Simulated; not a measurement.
# HfTc (Pm-3m): from the cell to its phonons, part 2 of 2

How does HfTc (Pm-3m) vibrate, and is this structure a minimum?

DFT PBEsol, scalar-relativistic, plane waves, PAW; PAW set dft+soft_1.

So far. Step 3 (Relaxing to small forces for the phonons): The forces vanish by symmetry and the pressure is 0.000 GPa, within the tolerances set. The cell now holds 16.80 Å³/atom. The relaxed cell has a = 3.227 Å (conventional setting).

### Step 4. Modes at Γ

The zone centre comes first: it holds the modes that light can see, as far as symmetry allows. No field response is asked, since the mesh shows no gap.

input.yaml

```yaml
crystal:
  lattice:
    - [3.2267722513, 0.0, 0.0]
    - [0.0, 3.2267722513, 0.0]
    - [0.0, 0.0, 3.2267722513]
  atoms:
    - { symbol: Hf, position: [0.0, 0.0, 0.0] }
    - { symbol: Tc, position: [0.5, 0.5, 0.5] }
kpoints:
  mp_grid: { grid: [16, 16, 16] }
hamiltonian:
  xc: pbesol
  pseudopotentials: { kind: paw, paw: { Hf: "soft_1/Hf.paw" }, xc_functional: pbe }
scf:
  occupations: { method: methfessel_paxton, width: 0.2 }
output:
  eigenvalues: true
phonons:
  method: dfpt
```

On the command line:

```bash
$ dft run input.yaml --threads 4 --pin off --max-ram 10240MiB --backend cpu --events-out ev --progress --plain --runs-dir out
```

Numbers of over 12 decimals in the logs are rounded to 6 here.

Output:

```text
[...]
Crystal: 2 atoms, lattice volume = 33.597 Å³
Basis set: ecut = 500 eV, 847 PW (Γ), exchange–correlation on 48×48×48 points (8 copies of the dense FFT grid, shifted against one another)
Bands: 25, of which v1, the nominal top of the filled ones, is band 21 counted from 1 (20 counted from 0)
Symmetry: 48 space group operations
k-points: 405 of 4096 (irreducible under 8 space group operations, time reversal used)
[...]
SCF iter   1: F=—  HF=-20938.024488 eV  |F-HF|=—  |Δ(HF+E_count)|=         —  Δρ=9.27e-2  dr2=3.78e0  ethr=3.10e-3  ⟨swp⟩=4.4  Hψ=35902  notcnv=0
[...]
SCF iter  11: F=-20937.369834 eV  HF=-20937.369834 eV  |F-HF|=3.64e-12  |Δ(HF+E_count)|=  6.18e-11  S|Δr|=    0.00e0  Δρ=6.79e-8  dr2=1.45e-12  ethr=1.00e-12  ⟨swp⟩=6.5  Hψ=52978  notcnv=0
SCF 1 converged in 11 iterations: F = -20937.369834 eV  dr2 = 1.45e-12
[...]
DFPT response loops at Γ: preconditioner auto → Kerker (q_TF=auto, 2.820 Å⁻¹) (partly filled bands, converged f_vac=0.000); β = 1.00, the filter's whole step (`scf.mixing.beta` (0.50) is not read by the response loops under this deck's `scf.mixing.preconditioner`; to damp them name `kerker` or `kerker_dos`, under which they read `scf.mixing.beta`, and type it under 1.00, their step now; both keys bind the ground state too); Broyden in place of MSR1
SCF converged after 11 iterations
[...]
Free energy (F): -20937.369834 eV
[...]
Internal energy: -20937.372752 eV  (E = F + TS)
E sigma→0 (E₀):  -20937.370564 eV
Entropy (-TS):   0.002918 eV (1.459 meV/atom)
Fermi energy:    21.009854 eV
[...]
--- Band table (eV; the first three rows and the last of 405) ---
  k-point 0: bands = [... 17 lower, 16.9198, 20.7584, 20.7584, 20.7584, 24.4454, 24.4454, 27.9337, 27.9337]
  k-point 1: bands = [... 17 lower, 16.9899, 20.7471, 20.7471, 20.7874, 24.3255, 24.4845, 27.4808, 27.4808]
  k-point 2: bands = [... 17 lower, 17.1907, 20.7174, 20.7174, 20.8722, 23.9862, 24.5902, 26.6276, 26.6276]
  k-point 404: bands = [... 17 lower, 19.2061, 20.1387, 20.1387, 20.1387, 22.9078, 22.9078, 28.2635, 28.2635]
--- Phonons (Γ-DFPT): 2 representative perturbations + reference, on 405 of 4096 k-points (Σ response iterations 6) ---
  k mesh reduced under 8 symmetry operations, with k and −k counted as one. Each operation leaves every solved perturbation unchanged. A smaller set is not used because it would not reduce the number of displacements times k-points to solve
  ASR residual: 1.064e-4 → 0.000e0 eV/Å²; symmetrization residual: 8.523e-7 eV/Å²
  ASR residual per site (eV/Å²): 1.06e-4 9.27e-5
  Γ frequencies (cm⁻¹): 0.00 0.00 0.00 193.11 193.11 193.11
  non-analytic LO–TO correction: not included (Born effective charges unavailable; polar crystals: no LO–TO splitting at Γ)
```

Wall time 37 s (4 threads of Arm Neoverse V1, shared host); peak memory 1.5 GiB; 2.3 min of CPU time.

In the SCF lines HF is the Harris–Foulkes energy and dr2 the Hartree energy of the density residual, in eV; the loop may stop once dr2 is under the threshold and the program's other checks hold. Hψ counts applications of the Hamiltonian.

This step gave:

```
sum-rule residual before enforcement                    : 1.06e-4 eV/Å²
point group                                             : m-3m
highest optical mode at the zone centre (no LO-TO term) : 193.1 cm⁻¹
lowest optical zone-centre mode                         : 193.1 cm⁻¹
```

Patterns of degenerate modes are one choice out of their space. The modes at Γ (shares of kinetic energy by element, %):

```tsv
mode	frequency (cm⁻¹)	symmetry	Hf %	Tc %
1	0.0	acoustic	65	35
2	0.0	acoustic	65	35
3	0.0	acoustic	65	35
4	193.1	T1u	35	65
5	193.1	T1u	35	65
6	193.1	T1u	35	65
```

Displacements in mode 6 (193.1 cm⁻¹), the largest set to 1:
```
Hf1  0.00  0.23 -0.55
Tc2  0.00 -0.41  1.00
```

Before it was imposed, the acoustic sum rule was missed by 1.1e-4 eV/Å². Small misses are needed for a sound result but don't prove that mesh and cutoff are converged. The lowest optical mode is real, 193 cm⁻¹.

### Step 5. The dispersion

Stability and thermal properties need the whole zone. Linear response on a 4×4×4 q mesh gives force constants as far as a supercell of that size would.

input.yaml: that of step 4 with these lines changed.

```diff
@@ -19 +19,8 @@
   method: dfpt
+  qmesh: [4, 4, 4]
+  temperatures: { t_max: 1000, t_step: 50 }
+  qpath:
+    path:
+      - [[0.0, 0.0, 0.0], [0.0, 0.5, 0.0], [0.5, 0.5, 0.0], [0.0, 0.0, 0.0], [0.5, 0.5, 0.5], [0.0, 0.5, 0.0]]
+      - [[0.5, 0.5, 0.5], [0.5, 0.5, 0.0]]
+    npoints: 10
```

Output:

```text
[...]
Crystal: 2 atoms, lattice volume = 33.597 Å³
Basis set: ecut = 500 eV, 847 PW (Γ), exchange–correlation on 48×48×48 points (8 copies of the dense FFT grid, shifted against one another)
Bands: 25, of which v1, the nominal top of the filled ones, is band 21 counted from 1 (20 counted from 0)
Symmetry: 48 space group operations
k-points: 165 of 4096
[...]
SCF iter   1: F=—  HF=-20938.024478 eV  |F-HF|=—  |Δ(HF+E_count)|=         —  Δρ=9.27e-2  dr2=3.78e0  ethr=3.10e-3  ⟨swp⟩=4.4  Hψ=14616  notcnv=0
[...]
SCF iter  11: F=-20937.369834 eV  HF=-20937.369834 eV  |F-HF|=7.28e-12  |Δ(HF+E_count)|=  5.09e-11  S|Δr|=    0.00e0  Δρ=6.43e-8  dr2=1.27e-12  ethr=1.00e-12  ⟨swp⟩=6.4  Hψ=21471  notcnv=0
SCF 1 converged in 11 iterations: F = -20937.369834 eV  dr2 = 1.27e-12
[...]
phonons: the bands overlap, so this run is a metal and interpolates without the dipole-dipole term. If the crystal is really an insulator or semiconductor, its LO-TO splitting is missing
NSCF: frozen V_eff on 165 k-points
[...]
DFPT response loops at q = (0, 0, 0) (fractional): preconditioner auto → Kerker (q_TF=auto, 2.820 Å⁻¹) (partly filled bands, converged f_vac=0.000); β = 1.00, the filter's whole step (`scf.mixing.beta` (0.50) is not read by the response loops under this deck's `scf.mixing.preconditioner`; to damp them name `kerker` or `kerker_dos`, under which they read `scf.mixing.beta`, and type it under 1.00, their step now; both keys bind the ground state too); Broyden in place of MSR1
[...]
SCF converged after 11 iterations
[...]
Free energy (F): -20937.369834 eV
[...]
Internal energy: -20937.372752 eV  (E = F + TS)
E sigma→0 (E₀):  -20937.370564 eV
Entropy (-TS):   0.002918 eV (1.459 meV/atom)
Fermi energy:    21.009854 eV
[...]
--- Band table (eV; the first three rows and the last of 165) ---
  k-point 0: bands = [... 17 lower, 16.9198, 20.7584, 20.7584, 20.7584, 24.4454, 24.4454, 27.9337, 27.9337]
  k-point 1: bands = [... 17 lower, 16.9899, 20.7471, 20.7471, 20.7874, 24.3255, 24.4845, 27.4808, 27.4808]
  k-point 2: bands = [... 17 lower, 17.1907, 20.7174, 20.7174, 20.8722, 23.9862, 24.5902, 26.6276, 26.6276]
  k-point 164: bands = [... 17 lower, 19.2061, 20.1387, 20.1387, 20.1387, 22.9078, 22.9078, 28.2635, 28.2635]
--- Phonons (Γ-DFPT): 2 representative perturbations + reference (Σ response iterations 6) ---
  ASR residual: 2.851e-5 → 0.000e0 eV/Å²; symmetrization residual: 5.295e-7 eV/Å²
  ASR residual per site (eV/Å²): 2.85e-5 1.99e-5
  Γ frequencies (cm⁻¹): 0.00 0.00 0.00 193.11 193.11 193.11
--- Phonons (arbitrary-q DFPT): 10 irreducible q on the 4×4×4 mesh ---
  q = [0.0000, 0.0000, 0.0000] (star 1, of the zone-centre solve; hermiticity 1.22e-7, symmetrization 1.90e-11): -0.00 0.00 0.00 193.11 193.11 193.11
  q = [0.0000, 0.0000, 0.2500] (star 6, 4 solved perturbations in 4032 linear systems a pass and spin channel, the states on 1296 of 4096 k-point pairs; hermiticity 2.13e-6, symmetrization 6.24e-12): 53.85 53.85 121.15 172.26 172.26 199.35
[...]
q = [0.0000, 0.2500, -0.5000] (star 12, 6 solved perturbations on 1296 of 4096 k-point pairs; hermiticity 6.48e-7, symmetrization 2.57e-8): 102.08 124.69 147.65 165.69 191.94 204.55
[...]
sum rule: each row above includes the acoustic sum rule's correction from the zone centre's row sums; it moved no ω² by more than (0.24 cm⁻¹)²
  mesh force constants: q→R imaginary residual 1.52e-18; ASR residual 2.851e-5 → 0.000e0 eV/Å²; symmetrization residual 1.243e-14 eV/Å²
  interpolated dispersion: 62 rows × 6 modes
  density of states and harmonic sums: on the 20×20×20 q-mesh, interpolated from the force constants of a 4×4×4 supercell (no non-analytic term)
  largest difference from the sums on the solved wave vectors: F 1.20e-2 eV, S 1.60e-5 and C_V 4.01e-6 eV/K
  zero-point energy: 0.056329 eV/cell   skipped modes (ω ≤ 0): 3   left out of the sums: 6.25e-5 of the cell's modes: C_V's classical limit lies that fraction below 3 k_B per atom; for a crystal, a wire or a layer, F and S can be off by more, and a phonons.interpolated_qmesh denser along its periods is the remedy for the sampling
```

It took 20 min on 4 threads; peak memory 5.6 GiB.

This step gave:

| Quantity | Value |
| --- | --- |
| sum-rule residual before enforcement | 2.85e-5 eV/Å² |
| lowest frequency on the path | 0 cm⁻¹ |
| highest frequency on the path or at a solved wavevector | 205.4 cm⁻¹ |
| mean frequency | 151.4 cm⁻¹ |
| Debye temperature (second moment) | 291 K |
| logarithmic mean frequency | 144.7 cm⁻¹ |
| lowest mode on the q mesh (acoustic modes at Γ apart) | 53.85 cm⁻¹ |
| zero-point energy per atom | 28.16 meV |
| heat capacity at 300 K | 23.81 J/(mol atoms K) |
| vibrational entropy at 300 K | 34.64 J/(mol atoms K) |

Frequencies (cm⁻¹) solved at each irreducible wavevector; negative means imaginary. Frequencies by wavevector, by row:

```tsv
q in reciprocal lattice units	star	mode 1	mode 2	mode 3	mode 4	mode 5	mode 6
0 0 0	1	0	0	0	193.1	193.1	193.1
0 0 0.25	6	53.9	53.9	121.2	172.3	172.3	199.3
0 0 -0.5	3	90.1	90.1	139.2	139.2	179.3	205.2
0 0.25 0.25	12	79	98.2	141.9	172.1	181.1	199.9
0 0.25 -0.5	12	102.1	124.7	147.7	165.7	191.9	204.6
0 -0.5 -0.5	3	111.2	136.4	136.4	199.8	204.2	204.2
0.25 0.25 0.25	8	108.3	108.3	142.4	180.1	183.6	183.6
0.25 0.25 -0.5	12	129.1	130.2	146.9	164.2	191.8	196.3
0.25 -0.5 -0.5	6	134.1	143	143	179.5	192	192
-0.5 -0.5 -0.5	1	159.8	159.8	159.8	165.5	165.5	165.5
```

Interpolated from a 4×4×4 q mesh. The phonon branches at the labelled points (cm⁻¹):

```tsv
point	branch 1	branch 2	branch 3	branch 4	branch 5	branch 6
Γ	0	0	0	193	193	193
halfway	54	54	121	172	172	199
X	90	90	139	139	179	205
halfway	102	125	148	166	192	204
M	111	136	136	200	204	204
halfway	79	98	142	172	181	200
Γ	0	0	0	193	193	193
halfway	108	108	142	180	184	184
R	160	160	160	166	166	166
halfway	129	130	147	164	192	196
X	90	90	139	139	179	205
jump to R	160	160	160	166	166	166
halfway	134	143	143	180	192	192
M	111	136	136	200	204	204
```

The phonon branches as a text plot (rows in cm⁻¹):

```
    201 |   ******************                       *****    ***
    193 |***        * * * *   *********  ***       ***       ***
    184 |  *      ** *   * ******   *  **** *     *   ***  **
    175 |   *  ***  *     *****      ***   ***  **       *  **
    167 |    *                               ********     **
    158 |     *    *                         ****    *    *
    150 |         ***     ***               **   *******   **
    141 |    * ***   ** **   *          ****      **   ***  ****
    133 |           ******             *           **        *  *
    124 |   *             *   *          **          *        *
    116 |          *       **        **               *        **
    107 |         * ******              *
     98 |         **      *  * *                       *
     90 |      ***         **          *                **
     81 |                    **     *
     73 |  *  *
     64 |    *                ***    **
     56 | * *
     47 |                      **   *
     39 |                          *
     30 |* *                    **
     21 | *                      * *
     13 |*                       *
      4 |                         *
         Γ      X      M          Γ            R        X|R     M
```

Tetrahedra on a 20×20×20 mesh, mean over bins of 2 cm-1. Interpolated from a 4×4×4 q mesh. Table of phonon density of states by wavenumber; read off at these points:

```tsv
wavenumber (cm⁻¹)	phonon density of states (1/cm⁻¹/cell)
1.0	0
9.0	8.0e-5
15.0	3.1e-4
23.0	8.1e-4
29.0	0.00143
37.0	0.00238
43.0	0.00328
51.0	0.00483
57.0	0.0062
65.0	0.00839
71.0	0.0104
79.0	0.0136
85.0	0.0170
93.0	0.0244
99.0	0.0272
107.0	0.0327
113.0	0.0323
121.0	0.0296
127.0	0.0308
135.0	0.0376
141.0	0.0434
145.0	0.111
149.0	0.0953
155.0	0.0124
163.0	0.0192
169.0	0.0557
173.0	0.0906
177.0	0.0563
181.0	0.0696
183.0	0.0625
191.0	0.0777
193.0	0.0831
197.0	0.0716
203.0	0.0951
205.0	0.0779
```

The partial phonon density of states has structure finer than the step of the table below, so its rows give means over 10 cm⁻¹, whole bins alone (the curve runs from -10 to 222 cm⁻¹). Peaks (cm⁻¹: height): Hf 145.8: 0.0644, 192.4: 0.0204; Tc 147.2: 0.0321, 173.4: 0.0671, 202.6: 0.0663.

Phonopy on the run's constants, 17x17x17 mesh, Gaussian sigma 2.0 cm-1. Interpolated from a 4×4×4 q mesh. Partial phonon density of states against wavenumber; means over each step; values in 1/cm⁻¹/cell:

```tsv
wavenumber (cm⁻¹)	Hf	Tc
0	3.8e-5	2.0e-5
10	1.3e-4	7.1e-5
20	3.2e-4	1.6e-4
30	0.00106	5.5e-4
40	0.00210	0.00102
50	0.00316	0.00143
60	0.00497	0.00208
70	0.00733	0.00272
80	0.0110	0.00335
90	0.0180	0.00385
100	0.0238	0.00381
110	0.0286	0.00369
120	0.0260	0.00447
130	0.0265	0.00533
140	0.0420	0.0136
150	0.0413	0.0233
160	0.00353	0.0143
170	0.00849	0.0493
180	0.0143	0.0480
190	0.0181	0.0513
200	0.0174	0.0580
210	0.00207	0.00947
```

Second derivatives of the energy by pair, one row for each kind of neighbour of each atom listed. Each entry sums the pair over the periodic images of the supercell that the q mesh stands for, and in a polar crystal it holds the long-range dipole part too. Force constants by pair, by row:

```tsv
atom	neighbour	distance (Å)	third of the trace (eV/Å²)	along the pair's line (eV/Å²)
Hf1	itself	0	12.42	–
Hf1	Tc	2.794	-1.042	-2.345
Hf1	Hf	3.227	-0.6698	-2.69
Hf1	Hf	4.563	-0.0174	-0.3238
Hf1	Tc	5.351	-0.0073	-0.0446
Hf1	Hf	5.589	0.0111	0.0554
Hf1	Hf	6.454	-0.0356	-0.1251
Hf1	Tc	7.033	0.0071	0.0058
Hf1	Hf	7.215	-0.0126	-0.0059
Tc2	itself	0	10.87	–
Tc2	Hf	2.794	-1.042	-2.345
Tc2	Tc	3.227	-0.2851	-0.9516
Tc2	Tc	4.563	-0.1372	-0.4396
Tc2	Hf	5.351	-0.0073	-0.0446
Tc2	Tc	5.589	0.1514	0.2135
Tc2	Tc	6.454	0.0739	0.0626
Tc2	Hf	7.033	0.0071	0.0058
Tc2	Tc	7.215	-0.0197	-0.0167
```

Harmonic thermodynamic functions per atom, from the density of states. Interpolated from a 4×4×4 q mesh. Thermodynamic functions, by row:

```tsv
T (K)	F_vib (meV/atom)	S (J/mol-atom/K)	C_V (J/mol-atom/K)
0	28.16	0	0
50	27.78	2.85	7.116
100	24.17	11.25	16.93
200	4.76	25.22	22.49
300	-26.54	34.64	23.81
400	-66.19	41.56	24.29
500	-112.2	47.01	24.52
600	-163.3	51.5	24.65
700	-218.7	55.3	24.73
800	-277.8	58.61	24.78
900	-340.1	61.53	24.81
1000	-405.2	64.14	24.84
```

Harmonic mean-square displacement, third of the trace. Interpolated from a 4×4×4 q mesh. Mean square displacements, by row:

```tsv
T (K)	Hf1 U_eq (Å²)	Tc2 U_eq (Å²)
0	8.00e-4	0.00109
100	0.00135	0.00155
300	0.00349	0.00364
600	0.00688	0.00708
```

Symmetry leaves 10 wavevectors to solve. The lowest mode among them, the acoustic zeros apart, lies at q = (0, 0, 0.25) and is real, 53.9 cm⁻¹.

### Step 6. Isotope substitution

An isotope changes the mass and not the force constants, so no new electronic calculation is needed; the shifts show which modes move this element.

The same force constants with the mass of Hf changed from 178.486 to 173.940 u (phonopy, no LO-TO term). Both lists are sorted by frequency; levels can cross, so a row need not hold one and the same mode. Modes under 3 cm⁻¹ are left out. Isotope shifts, by row:

```tsv
q	rank	natural mass (cm⁻¹)	changed mass (cm⁻¹)
0 0 0	4	193.1	194
0 0 0	5	193.1	194
0 0 0	6	193.1	194
0 0 0.25	1	53.85	54.35
0 0 0.25	2	53.85	54.35
0 0 0.25	3	121.2	122.2
0 0 0.25	4	172.3	172.9
0 0 0.25	5	172.3	172.9
0 0 0.25	6	199.3	200.1
0 0 -0.5	1	90.1	91.27
0 0 -0.5	2	90.1	91.27
0 0 -0.5	3	139.2	139.2
0 0 -0.5	4	139.2	139.2
0 0 -0.5	5	179.3	181.6
0 0 -0.5	6	205.2	205.2
0 0.25 0.25	1	79.04	79.85
0 0.25 0.25	2	98.16	99.01
0 0.25 0.25	3	141.9	143.6
0 0.25 0.25	4	172.1	172.6
0 0.25 0.25	5	181.1	181.2
0 0.25 0.25	6	199.9	200.8
```

A mode of this element alone would shift by +1.30 %. The highest zone-centre frequency without the field goes from 193.1 to 194.0 cm⁻¹ (+0.5 %). The product of the frequency ratios over all optical modes at Γ is 1.014; the product rule, (m/m′)^(3k/2) (M′/M)^(3/2) with k = 1 such atoms and M the mass of the cell, gives 1.014.

### Step 7. What came out

```
space group after relaxation (within 0.01 Å)            : Pm-3m
volume per atom                                         : 16.8 Å³
electronic character                                    : no gap on this mesh
highest optical mode at the zone centre (no LO-TO term) : 193 cm⁻¹
lowest optical zone-centre mode                         : 193 cm⁻¹
lowest mode on the q mesh (acoustic modes at Γ apart)   : 53.9 cm⁻¹
highest frequency on the path or at a solved wavevector : 205 cm⁻¹
zero-point energy per atom                              : 28.2 meV
heat capacity at 300 K                                  : 23.8 J/(mol atoms K)
vibrational entropy at 300 K                            : 34.6 J/(mol atoms K)
Debye temperature (second moment)                       : 291 K
imaginary modes on the 4×4×4 q mesh                     : none
```

In words: The structure is a minimum as far as tested: no mode is imaginary at the 10 irreducible wavevectors of the 4×4×4 mesh, and the softest away from the acoustic zeros lies at 54 cm⁻¹. The optical modes at Γ form one degenerate level at 193 cm⁻¹. The highest mode in this list at Γ, 193.1 cm⁻¹, has its largest share on Tc (65 % of the kinetic energy). With no gap, or one that is small against the smearing, the frequencies hang on the k mesh and the smearing, most of all near Kohn anomalies. The phonon runs are without spin polarisation, although the cell has an odd electron count. Spin-orbit coupling is left out, which can matter for the heavy elements here. The PAW files were made for PBE and serve the other functionals too. These are harmonic frequencies at zero temperature: anharmonic shifts, linewidths and thermal expansion are left out.

[Logs are printed without paths, hosts, clocks, repeated set-up lines and the standing remarks that a program may print on its own settings, such as how far it seeks lower states.]

[Hosts, paths, dates, database ids (printed as entryN), source tags and the programs' standing remarks are cut or masked in the printed files.]
